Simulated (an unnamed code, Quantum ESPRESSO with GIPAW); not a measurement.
# C_Q, η_Q and the second-order shift of 17O in AlBiO3

A plane-wave PAW calculation (PBEsol, the unnamed code) gives this electric field gradient, in 10²¹ V/m² and Cartesian axes, at one O site of AlBiO3 (atom 3; bound to Al2Bi4; site symmetry 4/mmm):

```
     -0.3318        0.0000        0.0000
      0.0000        0.1659        0.0000
      0.0000        0.0000        0.1659
```

17O has spin 5/2, Q = -0.02558 barn and |γ|/2π = 5.7742 MHz/T. The cell is the Pm-3m form of a database entry, atoms relaxed, static and at 0 K, with no spin-orbit coupling beside its heavy atoms. 

**Task.** Find C_Q, η_Q and ν_Q, and the shift and width of the central transition under fast MAS at 11.7 T and 18.8 T.

1. The tensor is symmetric and traceless. Its eigenvalues, ordered by size, are V_xx = 0.1659, V_yy = 0.1659 and V_zz = -0.3318.

2. η_Q = (V_xx − V_yy)/V_zz = 0.000.

3. C_Q = eQV_zz/h. One unit of 10²¹ V/m² with one barn gives 24.18 MHz, so C_Q = 24.18 × −0.02558 × −0.3318 = 0.205 MHz. A spectrum shows its size, not its sign.

4. ν_Q = 3C_Q/[2I(2I−1)] = 0.031 MHz in size, and P_Q = |C_Q|√(1 + η²/3) = 0.205 MHz.

5. The resonances lie at ν0 = 67.56 and 108.56 MHz, so ν_Q/ν0 is 0.000 at most and second order holds. The centre of gravity moves by δ_Q = −(3/40)(P_Q/ν0)² F × 10⁶ ppm, with F = [I(I+1) − 3/4]/[I²(2I−1)²] = 0.08: -0.0554 ppm at 11.7 T and -0.0214 ppm at 18.8 T.

6. Summing the second-order term over orientations gives a full width of 0.119 ppm (0.0080 kHz) and 0.0459 ppm (0.0050 kHz). In ppm both fall as 1/B²: (11.7/18.8)² = 0.387. The spinning rate must pass the static width for this shape to show cleanly.

Cost of the run (unnamed code, SCF and fields at the nuclei, PBEsol, AlBiO3, 5 atoms, k-mesh 9×9×9, cutoff 420 eV): 0.78 s of wall time on 4 threads of AMD EPYC 9R45 (Zen 5), shared host.

[Banner, clock, file and message-heading lines were taken out of the pw.x and gipaw.x logs.]

[Logs are printed without paths, hosts, clocks, repeated set-up lines and the standing remarks that a program may print on its own settings, such as how far it seeks lower states.]

[Hosts, paths, dates, database ids (printed as entryN), source tags and the programs' standing remarks are cut or masked in the printed files.]

[This study's Quantum ESPRESSO runs used a patched development version (8.0dev).]
